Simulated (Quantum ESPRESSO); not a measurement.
# Grüneisen parameters and expansion of MgI2 (P-3m1)

Wanted: mode Grüneisen parameters of MgI2 and a free-energy fit over volumes.

Method: DFT PBEsol, scalar-relativistic, plane waves, GBRV ultrasoft pseudopotentials, in Quantum ESPRESSO 7.5.

The database entry behind the starting cell has ideal inner coordinates that were not refined, so it need not match the best structure at ambient conditions.

**1. The starting structure**

Symmetry: P-3m1, No. 164, trigonal system. The conventional cell has a = 4.140 Å, b = 4.140 Å, c = 6.880 Å, α = 90.00°, β = 90.00°, γ = 120.00°. Nearest to Mg lie 6 I at 2.94 Å. Nearest to I lie 3 Mg at 2.94 Å. Farther neighbours and most contacts between anions are not listed.

**2. A first coarse run**

A cheap single point shows whether the cell is a metal or an insulator and how far it is from rest; that sets the k-mesh and the occupations of what follows.

Input file probe.in:

```
&CONTROL
  calculation = 'scf'
  prefix      = 'x'
  outdir      = './tmp'
  pseudo_dir  = './pseudo'
  tprnfor     = .true.
  tstress     = .true.
  verbosity   = 'high'
/
&SYSTEM
  ibrav       = 0
  nat         = 3
  ntyp        = 2
  ecutwfc     = 45.0
  ecutrho     = 270.0
  occupations = 'smearing'
  smearing    = 'gaussian'
  degauss     = 0.01
/
&ELECTRONS
  conv_thr         = 1.0d-07
  mixing_beta      = 0.7
  electron_maxstep = 100
/
ATOMIC_SPECIES
 Mg     24.3050  Mg.upf
 I     126.9045  I.upf
CELL_PARAMETERS angstrom
     4.140000000    0.000000000    0.000000000
    -2.070000000    3.585345172    0.000000000
     0.000000000    0.000000000    6.880000000
ATOMIC_POSITIONS crystal
 Mg     0.000000000   0.000000000   0.000000000
 I      0.333333333   0.666666667   0.250000000
 I      0.666666667   0.333333333   0.750000000
K_POINTS automatic
 6 6 4 0 0 0
```

The run is started by

```bash
> OMP_NUM_THREADS=1 mpirun -n 8 pw.x -nk 8 -in probe.in > probe.out
```

What it wrote:

```text
Program PWSCF v.7.5

     This program is part of the open-source Quantum ESPRESSO suite
     for quantum simulation of materials; please cite
         "P. Giannozzi et al., J. Phys.:Condens. Matter 21 395502 (2009);
         "P. Giannozzi et al., J. Phys.:Condens. Matter 29 465901 (2017);
         "P. Giannozzi et al., J. Chem. Phys. 152 154105 (2020);
     in publications or presentations arising from this work. More details at

     Message from routine setup:
     using ibrav=0 with symmetry is DISCOURAGED, use correct ibrav instead

     G-vector sticks info
     --------------------
     sticks:   dense  smooth     PW     G-vecs:    dense   smooth      PW
     Sum        1147     757    223                51675    28147    4501

     Using Slab Decomposition

     bravais-lattice index     =            0
     lattice parameter (alat)  =       7.8235  a.u.
     unit-cell volume          =     689.1541 (a.u.)^3
     number of atoms/cell      =            3
     number of atomic types    =            2
     number of electrons       =        24.00
     number of Kohn-Sham states=           16
     kinetic-energy cutoff     =      45.0000  Ry
     charge density cutoff     =     270.0000  Ry
     scf convergence threshold =      1.0E-07
     mixing beta               =       0.7000
     number of iterations used =            8  plain     mixing
     Exchange-correlation= SLA  PW   PSX  PSC
                           (   1   4  10   8   0   0   0)

     celldm(1)=   7.823466  celldm(2)=   0.000000  celldm(3)=   0.000000
     celldm(4)=   0.000000  celldm(5)=   0.000000  celldm(6)=   0.000000

     crystal axes: (cart. coord. in units of alat)
               a(1) = (   1.000000   0.000000   0.000000 )
               a(2) = (  -0.500000   0.866025   0.000000 )
               a(3) = (   0.000000   0.000000   1.661836 )

     reciprocal axes: (cart. coord. in units 2 pi/alat)
               b(1) = (  1.000000  0.577350 -0.000000 )
               b(2) = (  0.000000  1.154701  0.000000 )
               b(3) = (  0.000000 -0.000000  0.601744 )

     PseudoPot. # 1 for Mg read from file:
     ./pseudo/Mg.upf
     Pseudo is Ultrasoft, Zval = 10.0
     Using radial grid of  821 points,  7 beta functions with:
                l(1) =   0
                l(2) =   0
                l(3) =   0
                l(4) =   1
                l(5) =   1
                l(6) =   2
                l(7) =   2
     Q(r) pseudized with  8 coefficients,  rinner =    1.200   1.200   1.200
                                                       1.200   1.200

     PseudoPot. # 2 for I  read from file:
     ./pseudo/I.upf
     Pseudo is Ultrasoft + core correction, Zval =  7.0
     Using radial grid of  893 points,  6 beta functions with:
                l(1) =   0
                l(2) =   0
                l(3) =   1
                l(4) =   1
                l(5) =   2
                l(6) =   2
     Q(r) pseudized with  8 coefficients,  rinner =    1.500   1.500   1.500
                                                       1.500   1.500

     atomic species   valence    mass     pseudopotential
     Mg               10.00    24.30500     Mg( 1.00)
     I                 7.00   126.90450     I ( 1.00)

     12 Sym. Ops., with inversion, found

                                    s                        frac. trans.

      isym =  1     identity

 cryst.   s( 1) = (     1          0          0      )
                  (     0          1          0      )
                  (     0          0          1      )

 cart.    s( 1) = (  1.0000000  0.0000000  0.0000000 )
                  (  0.0000000  1.0000000  0.0000000 )
                  (  0.0000000  0.0000000  1.0000000 )

      isym =  2     180 deg rotation - cart. axis [1,0,0]

 cryst.   s( 2) = (     1          0          0      )
                  (    -1         -1          0      )
                  (     0          0         -1      )

 cart.    s( 2) = (  1.0000000  0.0000000  0.0000000 )
                  (  0.0000000 -1.0000000  0.0000000 )
                  (  0.0000000  0.0000000 -1.0000000 )

      isym =  3     120 deg rotation - cryst. axis [0,0,1]

 cryst.   s( 3) = (     0          1          0      )
                  (    -1         -1          0      )
                  (     0          0          1      )

 cart.    s( 3) = ( -0.5000000 -0.8660254  0.0000000 )
                  (  0.8660254 -0.5000000  0.0000000 )
                  (  0.0000000  0.0000000  1.0000000 )

      isym =  4     120 deg rotation - cryst. axis [0,0,-1]

 cryst.   s( 4) = (    -1         -1          0      )
                  (     1          0          0      )
                  (     0          0          1      )

 cart.    s( 4) = ( -0.5000000  0.8660254  0.0000000 )
                  ( -0.8660254 -0.5000000  0.0000000 )
                  (  0.0000000  0.0000000  1.0000000 )

      isym =  5     180 deg rotation - cryst. axis [0,1,0]

 cryst.   s( 5) = (    -1         -1          0      )
[...]
cart.    s( 5) = ( -0.5000000 -0.8660254  0.0000000 )
[...]
isym =  6     180 deg rotation - cryst. axis [1,1,0]

 cryst.   s( 6) = (     0          1          0      )
[...]
cart.    s( 6) = ( -0.5000000  0.8660254  0.0000000 )
[...]
isym =  7     inversion

 cryst.   s( 7) = (    -1          0          0      )
[...]
cart.    s( 7) = ( -1.0000000  0.0000000  0.0000000 )
[...]
isym =  8     inv. 180 deg rotation - cart. axis [1,0,0]

 cryst.   s( 8) = (    -1          0          0      )
[...]
cart.    s( 8) = ( -1.0000000  0.0000000  0.0000000 )
[...]
isym =  9     inv. 120 deg rotation - cryst. axis [0,0,1]

 cryst.   s( 9) = (     0         -1          0      )
[...]
cart.    s( 9) = (  0.5000000  0.8660254  0.0000000 )
[...]
isym = 10     inv. 120 deg rotation - cryst. axis [0,0,-1]

 cryst.   s(10) = (     1          1          0      )
[...]
cart.    s(10) = (  0.5000000 -0.8660254  0.0000000 )
[...]
isym = 11     inv. 180 deg rotation - cryst. axis [0,1,0]

 cryst.   s(11) = (     1          1          0      )
                  (     0         -1          0      )
                  (     0          0          1      )

 cart.    s(11) = (  0.5000000  0.8660254  0.0000000 )
                  (  0.8660254 -0.5000000  0.0000000 )
                  (  0.0000000  0.0000000  1.0000000 )

[...]
k = 0.0000 0.3849-0.3009 (  3508 PWs)   bands (ev):

[...]
occupation numbers
[...]
k = 0.0000-0.5774 0.0000 (  3510 PWs)   bands (ev):

[...]
occupation numbers
[...]
k = 0.0000-0.5774 0.1504 (  3504 PWs)   bands (ev):

[...]
occupation numbers
[...]
k = 0.0000-0.5774-0.3009 (  3516 PWs)   bands (ev):

[...]
occupation numbers
[...]
k = 0.1667 0.2887 0.0000 (  3493 PWs)   bands (ev):

[...]
occupation numbers
[...]
k = 0.1667 0.2887 0.1504 (  3512 PWs)   bands (ev):

[...]
occupation numbers
[...]
k = 0.1667 0.2887-0.3009 (  3514 PWs)   bands (ev):

[...]
occupation numbers
[...]
k = 0.1667 0.4811 0.0000 (  3501 PWs)   bands (ev):

[...]
occupation numbers
[...]
k = 0.1667 0.4811 0.1504 (  3505 PWs)   bands (ev):

[...]
occupation numbers
[...]
k = 0.1667 0.4811-0.3009 (  3514 PWs)   bands (ev):

[...]
occupation numbers
[...]
k = 0.3333 0.5774 0.0000 (  3498 PWs)   bands (ev):

[...]
occupation numbers
[...]
k = 0.3333 0.5774 0.1504 (  3504 PWs)   bands (ev):

[...]
occupation numbers
[...]
k = 0.3333 0.5774-0.3009 (  3516 PWs)   bands (ev):

[...]
occupation numbers
[...]
k = 0.0000 0.1925-0.1504 (  3532 PWs)   bands (ev):

[...]
occupation numbers
[...]
k = 0.0000 0.3849-0.1504 (  3510 PWs)   bands (ev):

   -71.7419 -38.6956 -38.6951 -38.6915  -8.3524  -8.0504   0.1627   0.3466
     1.4224   2.1494   2.6651   2.7946   7.2866   8.1549   9.4104   9.5427

     occupation numbers
     1.0000   1.0000   1.0000   1.0000   1.0000   1.0000   1.0000   1.0000
     1.0000   1.0000   1.0000   1.0000   0.0000   0.0000   0.0000   0.0000

          k =-0.1667 0.4811-0.1504 (  3505 PWs)   bands (ev):

   -71.7419 -38.6958 -38.6953 -38.6914  -8.1538  -7.9853  -0.1126   0.2943
     1.3531   1.5691   2.1743   2.5956   7.3240   8.7568   9.3929   9.9186

     occupation numbers
     1.0000   1.0000   1.0000   1.0000   1.0000   1.0000   1.0000   1.0000
     1.0000   1.0000   1.0000   1.0000   0.0000   0.0000   0.0000   0.0000

     the Fermi energy is     4.1948 ev

!    total energy              =    -255.60728436 Ry
     estimated scf accuracy    <       0.00000008 Ry
     smearing contrib. (-TS)   =      -0.00000000 Ry
     internal energy E=F+TS    =    -255.60728436 Ry

     The total energy is F=E-TS. E is the sum of the following terms:
     one-electron contribution =    -129.31148223 Ry
     hartree contribution      =      68.42259198 Ry
     xc contribution           =    -112.42631295 Ry
     ewald contribution        =     -82.29208116 Ry

     convergence has been achieved in   6 iterations

     Forces acting on atoms (cartesian axes, Ry/au):

     atom    1 type  1   force =     0.00000000   -0.00000000    0.00000000
     atom    2 type  2   force =    -0.00000000   -0.00000000   -0.01138922
     atom    3 type  2   force =     0.00000000    0.00000000    0.01138922
     The non-local contrib.  to forces
     atom    1 type  1   force =     0.00000000    0.00000000    0.00000000
     atom    2 type  2   force =     0.00000000    0.00000000   -0.11711229
     atom    3 type  2   force =     0.00000000   -0.00000000    0.11711229
     The ionic contribution  to forces
     atom    1 type  1   force =    -0.00000000    0.00000000   -0.00000000
     atom    2 type  2   force =     0.00000000   -0.00000000    6.25603370
     atom    3 type  2   force =    -0.00000000    0.00000000   -6.25603370
     The local contribution  to forces
     atom    1 type  1   force =     0.00000000    0.00000000    0.00000000
     atom    2 type  2   force =     0.00000001   -0.00000001   -6.16234063
     atom    3 type  2   force =    -0.00000001    0.00000001    6.16234063
     The core correction contribution to forces
     atom    1 type  1   force =     0.00000000    0.00000000    0.00000000
     atom    2 type  2   force =    -0.00000000    0.00000000    0.01238049
     atom    3 type  2   force =     0.00000000   -0.00000000   -0.01238049
     The Hubbard contrib.    to forces
     atom    1 type  1   force =     0.00000000    0.00000000    0.00000000
     atom    2 type  2   force =     0.00000000    0.00000000    0.00000000
     atom    3 type  2   force =     0.00000000    0.00000000    0.00000000
     The SCF correction term to forces
     atom    1 type  1   force =     0.00000000   -0.00000000   -0.00000000
     atom    2 type  2   force =    -0.00000000    0.00000000   -0.00035049
     atom    3 type  2   force =     0.00000000   -0.00000000    0.00035049

     Total force =     0.016107     Total SCF correction =     0.000496

     Computing stress (Cartesian axis) and pressure

          total   stress  (Ry/bohr**3)                   (kbar)     P=       -8.24
  -0.00004542   0.00000000   0.00000000           -6.68        0.00        0.00
   0.00000000  -0.00004542  -0.00000000            0.00       -6.68       -0.00
   0.00000000   0.00000000  -0.00007730            0.00        0.00      -11.37

     kinetic stress (kbar)   4105.76     -0.00      0.00
                                0.00   4105.76      0.00
                                0.00      0.00   4110.68

     local   stress (kbar)  -8557.37      0.00     -0.00
                                0.00  -8557.37      0.00
                               -0.00      0.00   1204.93

     nonloc. stress (kbar)   4428.60     -0.00      0.00
                                0.00   4428.60      0.00
                                0.00     -0.00   4434.41

     hartree stress (kbar)   6385.42      0.00     -0.00
                                0.00   6385.42     -0.00
                               -0.00     -0.00   1834.47

     exc-cor stress (kbar)  16154.37     -0.00      0.00
                               -0.00  16154.37     -0.00
                                0.00     -0.00  16154.18

     corecor stress (kbar) -18410.15      0.00     -0.00
                                0.00 -18410.15      0.00
                               -0.00      0.00 -18410.82

     ewald   stress (kbar)  -4113.32     -0.00      0.00
                               -0.00  -4113.32     -0.00
                                0.00     -0.00  -9339.22

     hubbard stress (kbar)      0.00      0.00      0.00
                                0.00      0.00      0.00
                                0.00      0.00      0.00

     DFT-D   stress (kbar)      0.00      0.00      0.00
[...]
XDM     stress (kbar)      0.00      0.00      0.00
[...]
dft-nl  stress (kbar)      0.00      0.00      0.00
                                0.00      0.00      0.00
                                0.00      0.00      0.00

     TS-vdW  stress (kbar)      0.00      0.00      0.00
                                0.00      0.00      0.00
                                0.00      0.00      0.00

     MDB     stress (kbar)      0.00      0.00      0.00
                                0.00      0.00      0.00
                                0.00      0.00      0.00

     3D-RISM stress (kbar)      0.00      0.00      0.00
                                0.00      0.00      0.00
                                0.00      0.00      0.00

     Writing all to output data dir ./tmp/x.save/ :
     XML data file, charge density, pseudopotentials, collected wavefunctions

   JOB DONE.
```

Elapsed: 4.9 s, on 8 MPI ranks of Arm Neoverse V1, shared host.

Numbers from this step:

```yaml
volume_per_atom: 34.04 Å³
pressure: -0.8243 GPa
gap_on_the_k_mesh: 3.433 eV
```

Force by atom:

```csv
atom,x (eV/Å),y (eV/Å),z (eV/Å),size
Mg1,0.000,0.000,0.000,0.000
I2,0.000,0.000,-0.293,0.293
I3,0.000,0.000,0.293,0.293
```

The start is under -0.82 GPa at this level and looks like an insulator or semiconductor on this mesh.

(Continued in part 2 of 9.)

[Logs are printed without paths, hosts, clocks, repeated set-up lines and the standing remarks that a program may print on its own settings, such as how far it seeks lower states.]

[Hosts, paths, dates, database ids (printed as entryN), source tags and the programs' standing remarks are cut or masked in the printed files.]

[A step with changed settings may run another functional than the one named; its input shows which.]

[Pressures of single members of a volume series are the stress at the run's cutoff; with an incomplete basis they can lie off −dE/dV of the same runs, and they are not shown converged.]
